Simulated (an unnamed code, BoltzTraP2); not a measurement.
# MnBr2: deformation potentials from strained cells

What does a small strain do to the gap and valleys of MnBr2? The cell was relaxed beforehand at this level; its volume lies 14.0 % under that of the starting entry.

Program: the unnamed code. Level of theory: DFT LDA, scalar-relativistic, plane waves, PAW. Results are calculated unless marked as measured.

### 1. Set-up

The structure is trigonal, space group R-3m (No. 166). Conventional cell: a = 3.739 Å, b = 3.739 Å, c = 18.303 Å, α = 90.00°, β = 90.00°, γ = 120.00°. Nearest to Mn lie 6 Br at 2.62 Å. Br has 3 Mn at 2.62 Å nearest. Farther neighbours and most contacts between anions are not listed.

### 2. Tight relaxation

The runs that follow take small differences, which need a base closer to rest than an ordinary relaxation gives.

File input.yaml:

```yaml
crystal:
  lattice:
    - [1.8693144931, 1.0792492258, 6.101054349]
    - [-1.8693144931, 1.0792492258, 6.101054349]
    - [0.0, -2.1584984516, 6.101054349]
  atoms:
    - { symbol: Mn, position: [1.0, 0.0, 0.0], spin: 4.74 }
    - { symbol: Br, position: [0.7479081737, 0.7479081737, 0.7479081737], spin: 0.15 }
    - { symbol: Br, position: [0.2520918263, 0.2520918263, 0.2520918263], spin: 0.15 }
kpoints:
  mp_grid: { grid: [9, 9, 9] }
hamiltonian:
  xc: lda
scf:
  occupations: { method: gaussian, width: 0.02 }
output:
  forces: true
  stress: true
  eigenvalues: true
  populations: true
magnetization:
  spin_polarized: true
relax:
  adjacent_minimum: "off"
  f_tol: 0.001
  max_steps: 60
  cell: { stress_tol: 0.01 }
```

On the command line:

```console
> dft run input.yaml --threads 2 --pin off --max-ram 5120MiB --backend cpu --events-out ev --progress --plain --runs-dir out
```

Numbers of over 12 decimals in the logs are rounded to 6 here.

What it wrote:

```text
[...]
atoms:
    - { symbol: Mn, position: [1.0, -5.551115123125783e-17, 5.551115123125783e-17] }
    - { symbol: Br, position: [0.747908, 0.747908, 0.7479081737] }
    - { symbol: Br, position: [0.252092, 0.252092, 0.252092] }
--- Löwdin populations: 3 sites ---
  site symbol       q [e]    m [muB]
     0     Mn     14.0335     4.5432
     1     Br      7.3962     0.2089
     2     Br      7.3962     0.2089
  spilling = 0.006005 (of n_electrons = 29.000000)
[key lines of the parts left out:]
SCF converged after 9 iterations
Magnetization: 5.0000 μB (17.0000 up, 12.0000 down)
Free energy (F): -9230.563418 eV
Fermi energy:    6.291876 eV
P = ⅓ Tr σ = 0.0071 GPa (0.071 kbar)
```

Elapsed: 19 s, on 2 threads of Arm Neoverse V2, shared host; peak memory 0.49 GiB.

Little changed from the start: no atom moved by 0.005 Å and no cell edge by 0.1 %.

Numbers from this step:

* free energy: -9230.5634 eV
* magnetization: 5.000 μB
* absolute magnetization: 5.000 μB
* site moments: 4.308, 0.1338, 0.1338 μB
* pressure: 0.007147 GPa
* energy per atom: -3076.8545 eV
* volume per atom: 24.62 Å³
* gap by spin: 2.650, 2.209 eV
* VBM k: 0.4444, 0.4444, 0.4444
* CBM k: 0.1111, -0.4444, -0.4444
* gap on the ground-state mesh: 0.7405 eV
* direct gap on the ground-state mesh: 0.8015 eV

### 3. Effective masses

The curvature is taken from levels at small steps around each extremum, in 13 directions and at two step lengths.

input.yaml, the sections that differ from step 2:

```yaml
scf:
  occupations: { method: gaussian, width: 0.01 }
  n_extra_bands: 9
output:
  eigenvalues: true
  populations: true
  eigenstates:
    kpoints:
      - [0.0, -0.5, -0.5]
      - [0.002380085, -0.502380085, -0.5]
      - [0.001374143, -0.498625857, -0.502748286]
      - [0.007768104, -0.492231896, -0.492231896]
      - [0.00265464, -0.500711309, -0.501943331]
      - [0.000711309, -0.50265464, -0.498056669]
      - [0.007175853, -0.496190096, -0.494507121]
      - [-0.003809904, -0.507175853, -0.505492879]
      [... 151 more points cut here ...]
checkpoint:
  read: start.run
  write: ck
  compress: false
  write_wavefunctions: false
  write_every: 100000
# crystal, kpoints, hamiltonian, magnetization: as in step 2
# relax: removed
```

What it wrote:

```text
[...]
Crystal: 3 atoms, lattice volume = 73.852 Å³
Basis set: ecut = 420 eV, 1443 PW (Γ), FFT grids on a1−a3, a2−a3, a3
Bands: 24, of which v1, the nominal top of the filled ones, is band 15 counted from 1 (14 counted from 0)
Symmetry: 12 space group operations
[...]
k-points: 85 of 729
[...]
k-point 2 ↑: bands = [... 11 lower, 3.5214, 3.6608, 4.1814, 4.2225, 5.3462, 5.6296, 10.3552, 11.1877, ... 5 higher]
  k-point 84 ↓: bands = [... 11 lower, 4.0357, 7.0983, 7.2515, 7.4541, 8.2474, 8.4931, 11.2892, 11.4037, ... 5 higher]
--- Löwdin populations: 3 sites ---
  site symbol       q [e]    m [muB]
     0     Mn     14.0335     4.5432
     1     Br      7.3962     0.2089
     2     Br      7.3962     0.2089
  spilling = 0.006005 (of n_electrons = 29.000000)
[key lines of the parts left out:]
SCF converged after 2 iterations
Magnetization: 5.0000 μB (17.0000 up, 12.0000 down)
Free energy (F): -9230.563418 eV
Fermi energy:    6.291955 eV
```

Elapsed: 13 s, on 2 threads; peak memory 0.48 GiB; 26 s of CPU time.

Numbers from this step:

```yaml
gap: 0.7224 eV
least_direct_gap_at_the_extrema: 0.7516 eV
```

Principal masses from central differences at 0.008 and 0.03 1/Å; none where several bands meet, where no mass tensor could be fitted or where the gap at the point is too small for a parabola. Band extrema:

```
      band  point    k1    k2    k3  valleys in the zone  degeneracy  E - E_VBM (eV)  direct gap there (eV)  m1 (m_e)  m2 (m_e)  m3 (m_e)  DOS mass of one valley (m_e)  conductivity mass (m_e)  non-parabolicity (1/eV)
conduction      F     0  -0.5  -0.5                    3           1          0.7224                 0.7516     0.566       1.3       4.4                          1.48                     1.09                        -
   valence      T  -0.5  -0.5  -0.5                    1           2               0                  1.206         -         -         -                             -                        -                        -
   valence      F     0  -0.5  -0.5                    3           1         -0.0292                 0.7516     0.473      1.56      4.03                          1.44                    0.999                        -
```

The refined gap is 0.722 eV, 18 meV under the value on the ground-state mesh, which misses an extremum.

### 4. Strained cell: uniform, +0.5 %

Uniform scaling of the cell gives the volume potentials and the stiffness against it.

The cell differs from the one that the last finished run ended in (a 6.472 → 6.504 Å, b 6.472 → 6.504 Å, c 6.472 → 6.504 Å).

File input.yaml:

```yaml
crystal:
  lattice:
    - [1.8786610656, 1.0846454719, 6.1315596207]
    - [-1.8786610656, 1.0846454719, 6.1315596207]
    - [0.0, -2.1692909438, 6.1315596207]
  atoms:
    - { symbol: Mn, position: [1.0, 0.0, 0.0], spin: 4.74 }
    - { symbol: Br, position: [0.7479081737, 0.7479081737, 0.7479081737], spin: 0.15 }
    - { symbol: Br, position: [0.2520918263, 0.2520918263, 0.2520918263], spin: 0.15 }
kpoints:
  mp_grid: { grid: [9, 9, 9] }
hamiltonian:
  xc: lda
scf:
  occupations: { method: gaussian, width: 0.01 }
  n_extra_bands: 7
output:
  forces: true
  stress: true
  eigenvalues: true
  populations: true
  eigenstates:
    kpoints: [[0.0, 0.5, 0.5], [0.5, 0.0, 0.5], [0.5, 0.5, 0.0], [0.5, 0.5, 0.5]]
  write_potential: true
  volumetric_format: npy
magnetization:
  spin_polarized: true
relax:
  adjacent_minimum: "off"
  f_tol: 0.002
  max_steps: 30
```

What it wrote:

```text
[...]
atoms:
    - { symbol: Mn, position: [1.0, 0.0, 5.551115123125783e-17] }
    - { symbol: Br, position: [0.747136, 0.747136, 0.747136] }
    - { symbol: Br, position: [0.252864, 0.252864, 0.252864] }
--- Löwdin populations: 3 sites ---
  site symbol       q [e]    m [muB]
     0     Mn     14.0294     4.5488
     1     Br      7.3989     0.2062
     2     Br      7.3989     0.2062
  spilling = 0.005958 (of n_electrons = 29.000000)
[key lines of the parts left out:]
SCF converged after 4 iterations
Magnetization: 5.0000 μB (17.0000 up, 12.0000 down)
Free energy (F): -9230.562137 eV
Fermi energy:    6.115583 eV
P = ⅓ Tr σ = -0.3628 GPa (-3.628 kbar)
```

It took 33 s on 2 threads; peak memory 0.49 GiB; 64 s of CPU time.

Step by step:

```
step  energy less that of the first step (eV)  largest force component (eV/Å)
   1                                   0.0000                          0.0952
   2                                  -0.0004                          0.0816
   3                                  -0.0013                          0.0014
   4                                  -0.0013                          0.0014
```

The run keeps the 12 symmetry operations that it works with, so distortions that break them were not tested.

The atoms that moved most (Å):

```
atom     dx     dy      dz  length
 Br3  0.000  0.000   0.014   0.014
 Br2  0.000  0.000  -0.014   0.014
```

Final coordinates:

```xyz
3
Lattice="1.8787 1.0846 6.1316 -1.8787 1.0846 6.1316 0.0000 -2.1693 6.1316" Properties=species:S:1:pos:R:3 pbc="T T T"
Mn    1.8787    1.0846    6.1316
Br    0.0000    0.0000   13.7433
Br    0.0000    0.0000    4.6513
```

From the run's Fermi level; bands 1 to 29 are filled; both spin channels merged, filled and empty levels each in order. Levels at the listed points:

```
 k1   k2   k3  band 27 (eV)  band 28 (eV)  band 29 (eV)  band 30 (eV)  band 31 (eV)  band 32 (eV)
  0  0.5  0.5        -2.394       -0.4706       -0.4359        0.3803         1.362         1.422
0.5    0  0.5        -2.394       -0.4706       -0.4359        0.3803         1.362         1.422
0.5  0.5    0        -2.394       -0.4706       -0.4359        0.3803         1.362         1.422
0.5  0.5  0.5        -2.109       -0.3922       -0.3922        0.8363        0.8363          0.99
```

The pressure is -0.36 GPa.

First to last step the energy falls by 0.001 eV; the largest move, 0.014 Å, is that of Br3 and 1 other atom alike.

### 5. Strained cell: uniform, -0.5 %

The same strain reversed: the difference of the two runs gives the linear term.

The cell differs from the one that the last finished run ended in (a 6.504 → 6.439 Å, b 6.504 → 6.439 Å, c 6.504 → 6.439 Å).

input.yaml: that of step 4 with these lines changed.

```diff
@@ -2,5 +2,5 @@
   lattice:
-    - [1.8786610656, 1.0846454719, 6.1315596207]
-    - [-1.8786610656, 1.0846454719, 6.1315596207]
-    - [0.0, -2.1692909438, 6.1315596207]
+    - [1.8599679206, 1.0738529797, 6.0705490773]
+    - [-1.8599679206, 1.0738529797, 6.0705490773]
+    - [0.0, -2.1477059593, 6.0705490773]
   atoms:
```

What it wrote:

```text
[...]
Crystal: 3 atoms, lattice volume = 72.749 Å³
Basis set: ecut = 420 eV, 1443 PW (Γ), FFT grids on a1−a2, a2, −a2+a3
Bands: 22, of which v1, the nominal top of the filled ones, is band 15 counted from 1 (14 counted from 0)
Symmetry: 12 space group operations
[...]
k-points: 85 of 729
[...]
atoms:
    - { symbol: Mn, position: [1.0, 0.0, -5.551115123125783e-17] }
    - { symbol: Br, position: [0.748653, 0.748653, 0.748653] }
    - { symbol: Br, position: [0.251347, 0.251347, 0.251347] }
--- Löwdin populations: 3 sites ---
  site symbol       q [e]    m [muB]
     0     Mn     14.0378     4.5373
     1     Br      7.3933     0.2117
     2     Br      7.3933     0.2117
  spilling = 0.006055 (of n_electrons = 29.000000)
[key lines of the parts left out:]
SCF converged after 4 iterations
Magnetization: 5.0000 μB (17.0000 up, 12.0000 down)
Free energy (F): -9230.561980 eV
Fermi energy:    6.472165 eV
P = ⅓ Tr σ = 0.4238 GPa (4.238 kbar)
```

Elapsed: 31 s, on 2 threads; peak memory 0.48 GiB; 60 s of CPU time.

The steps of the relaxation:

```
step  energy less that of the first step (eV)  largest force component (eV/Å)
   1                                   0.0000                          0.1004
   2                                  -0.0006                          0.0736
   3                                  -0.0014                          0.0013
   4                                  -0.0014                          0.0013
```

Forces are held to the 12 operations that the run works with; a distortion that breaks them can't arise in this run.

The atoms that moved most (Å):

```
atom     dx     dy      dz  length
 Br2  0.000  0.000   0.014   0.014
 Br3  0.000  0.000  -0.014   0.014
```

The relaxed structure:

```xyz
3
Lattice="1.8600 1.0739 6.0705 -1.8600 1.0739 6.0705 0.0000 -2.1477 6.0705" Properties=species:S:1:pos:R:3 pbc="T T T"
Mn    1.8600    1.0739    6.0705
Br    0.0000    0.0000   13.6342
Br    0.0000    0.0000    4.5774
```

From the run's Fermi level; bands 1 to 29 are filled; both spin channels merged, filled and empty levels each in order. Levels at the listed points:

```
 k1   k2   k3  band 27 (eV)  band 28 (eV)  band 29 (eV)  band 30 (eV)  band 31 (eV)  band 32 (eV)
  0  0.5  0.5         -2.35       -0.4187       -0.3562        0.3285         1.392         1.469
0.5    0  0.5         -2.35       -0.4187       -0.3562        0.3285         1.392         1.469
0.5  0.5    0         -2.35       -0.4187       -0.3562        0.3285         1.392         1.469
0.5  0.5  0.5        -2.082       -0.3414       -0.3414        0.8402        0.8402        0.9773
```

The pressure is 0.42 GPa.

### 6. Strained cell: along x, +0.5 %

A stretch along x gives the potentials and stresses for that axis.

input.yaml: that of step 5 with these lines changed.

```diff
@@ -2,5 +2,5 @@
   lattice:
-    - [1.8599679206, 1.0738529797, 6.0705490773]
-    - [-1.8599679206, 1.0738529797, 6.0705490773]
-    - [0.0, -2.1477059593, 6.0705490773]
+    - [1.8786610656, 1.0792492258, 6.101054349]
+    - [-1.8786610656, 1.0792492258, 6.101054349]
+    - [0.0, -2.1584984516, 6.101054349]
   atoms:
```

What it wrote:

```text
[...]
Crystal: 3 atoms, lattice volume = 74.221 Å³
Basis set: ecut = 420 eV, 1451 PW (Γ), FFT grids on a1−a2, a2, −a2+a3
Bands: 22, of which v1, the nominal top of the filled ones, is band 15 counted from 1 (14 counted from 0)
Symmetry: 4 space group operations
[...]
k-points: 205 of 729
[...]
atoms:
    - { symbol: Mn, position: [1.0, 5.551115123125783e-17, 0.0] }
    - { symbol: Br, position: [0.747556, 0.747556, 0.747976] }
    - { symbol: Br, position: [0.252444, 0.252444, 0.252024] }
--- Löwdin populations: 3 sites ---
  site symbol       q [e]    m [muB]
     0     Mn     14.0317     4.5458
     1     Br      7.3974     0.2077
     2     Br      7.3974     0.2077
  spilling = 0.005984 (of n_electrons = 29.000000)
[key lines of the parts left out:]
SCF converged after 6 iterations
Magnetization: 5.0000 μB (17.0000 up, 12.0000 down)
Free energy (F): -9230.563070 eV
Fermi energy:    6.235181 eV
P = ⅓ Tr σ = -0.1478 GPa (-1.478 kbar)
```

It took 71 s on 2 threads; peak memory 0.72 GiB.

Hardly anything moved in the relaxation; the energy changed by under 0.2 meV an atom.

From the run's Fermi level; bands 1 to 29 are filled; both spin channels merged, filled and empty levels each in order. Levels at the listed points:

```
 k1   k2   k3  band 27 (eV)  band 28 (eV)  band 29 (eV)  band 30 (eV)  band 31 (eV)  band 32 (eV)
  0  0.5  0.5        -2.387       -0.4547       -0.4154        0.3624         1.365         1.431
0.5    0  0.5        -2.387       -0.4547       -0.4154        0.3624         1.365         1.431
0.5  0.5    0        -2.382       -0.4647       -0.4077        0.3659         1.369         1.434
0.5  0.5  0.5        -2.097       -0.3861       -0.3745        0.8283        0.8416        0.9832
```

### 7. Strained cell: along x, -0.5 %

The same strain reversed: the difference of the two runs gives the linear term.

input.yaml: that of step 6 with these lines changed.

```diff
@@ -2,4 +2,4 @@
   lattice:
-    - [1.8786610656, 1.0792492258, 6.101054349]
-    - [-1.8786610656, 1.0792492258, 6.101054349]
+    - [1.8599679206, 1.0792492258, 6.101054349]
+    - [-1.8599679206, 1.0792492258, 6.101054349]
     - [0.0, -2.1584984516, 6.101054349]
```

What it wrote:

```text
[...]
Crystal: 3 atoms, lattice volume = 73.482 Å³
Basis set: ecut = 420 eV, 1443 PW (Γ), FFT grids on a1−a2, a2, −a2+a3
Bands: 22, of which v1, the nominal top of the filled ones, is band 15 counted from 1 (14 counted from 0)
Symmetry: 4 space group operations
[...]
k-points: 205 of 729
[...]
atoms:
    - { symbol: Mn, position: [1.0, 0.0, 5.551115123125783e-17] }
    - { symbol: Br, position: [0.748271, 0.748271, 0.747830] }
    - { symbol: Br, position: [0.251729, 0.251729, 0.252170] }
--- Löwdin populations: 3 sites ---
  site symbol       q [e]    m [muB]
     0     Mn     14.0354     4.5407
     1     Br      7.3949     0.2101
     2     Br      7.3949     0.2101
  spilling = 0.006027 (of n_electrons = 29.000000)
[key lines of the parts left out:]
SCF converged after 6 iterations
Magnetization: 5.0000 μB (17.0000 up, 12.0000 down)
Free energy (F): -9230.563031 eV
Fermi energy:    6.353111 eV
P = ⅓ Tr σ = 0.1655 GPa (1.655 kbar)
```

Wall time 65 s (2 threads); peak memory 0.71 GiB; 2.1 min of CPU time.

Hardly anything moved in the relaxation; the energy changed by under 0.2 meV an atom.

From the run's Fermi level; bands 1 to 29 are filled; both spin channels merged, filled and empty levels each in order. Levels at the listed points:

```
 k1   k2   k3  band 27 (eV)  band 28 (eV)  band 29 (eV)  band 30 (eV)  band 31 (eV)  band 32 (eV)
  0  0.5  0.5        -2.361       -0.4427       -0.3789        0.3435         1.383         1.459
0.5    0  0.5        -2.361       -0.4427       -0.3789        0.3435         1.383         1.459
0.5  0.5    0        -2.365       -0.4298       -0.3895        0.3399         1.381         1.453
0.5  0.5  0.5        -2.075       -0.3643       -0.3524        0.8313        0.8451        0.9805
```

### 8. Strained cell: along z, +0.5 %

A stretch along z gives the potentials and stresses for that axis.

The cell differs from the one that the last finished run ended in (a 6.469 → 6.500 Å, b 6.469 → 6.500 Å, c 6.472 → 6.500 Å).

input.yaml: that of step 7 with these lines changed.

```diff
@@ -2,5 +2,5 @@
   lattice:
-    - [1.8599679206, 1.0792492258, 6.101054349]
-    - [-1.8599679206, 1.0792492258, 6.101054349]
-    - [0.0, -2.1584984516, 6.101054349]
+    - [1.8693144931, 1.0792492258, 6.1315596207]
+    - [-1.8693144931, 1.0792492258, 6.1315596207]
+    - [0.0, -2.1584984516, 6.1315596207]
   atoms:
```

What it wrote:

```text
[...]
Crystal: 3 atoms, lattice volume = 74.221 Å³
Basis set: ecut = 420 eV, 1443 PW (Γ), FFT grids on a1−a2, a2, −a2+a3
Bands: 22, of which v1, the nominal top of the filled ones, is band 15 counted from 1 (14 counted from 0)
Symmetry: 12 space group operations
[...]
k-points: 85 of 729
[...]
atoms:
    - { symbol: Mn, position: [1.0, 0.0, 1.1102230246251565e-16] }
    - { symbol: Br, position: [0.747572, 0.747572, 0.747572] }
    - { symbol: Br, position: [0.252428, 0.252428, 0.252428] }
--- Löwdin populations: 3 sites ---
  site symbol       q [e]    m [muB]
     0     Mn     14.0331     4.5439
     1     Br      7.3965     0.2086
     2     Br      7.3965     0.2086
  spilling = 0.006000 (of n_electrons = 29.000000)
[key lines of the parts left out:]
SCF converged after 3 iterations
Magnetization: 5.0000 μB (17.0000 up, 12.0000 down)
Free energy (F): -9230.563278 eV
Fermi energy:    6.232690 eV
P = ⅓ Tr σ = -0.0667 GPa (-0.667 kbar)
```

Run time: 36 s. Hardware: 2 threads; peak memory 0.49 GiB; 69 s of CPU time.

From the run's Fermi level; bands 1 to 29 are filled; both spin channels merged, filled and empty levels each in order. Levels at the listed points:

```
 k1   k2   k3  band 27 (eV)  band 28 (eV)  band 29 (eV)  band 30 (eV)  band 31 (eV)  band 32 (eV)
  0  0.5  0.5        -2.372       -0.4525       -0.4061        0.3589         1.377         1.446
0.5    0  0.5        -2.372       -0.4525       -0.4061        0.3589         1.377         1.446
0.5  0.5    0        -2.372       -0.4525       -0.4061        0.3589         1.377         1.446
0.5  0.5  0.5        -2.088       -0.3713       -0.3713        0.8391        0.8391        0.9868
```

(Continued in part 2 of 2.)

[Launcher and loader lines and one remark on files are left out of these logs.]

[Logs are printed without paths, hosts, clocks, repeated set-up lines and the standing remarks that a program may print on its own settings, such as how far it seeks lower states.]

[Hosts, paths, dates, database ids (printed as entryN), source tags and the programs' standing remarks are cut or masked in the printed files.]
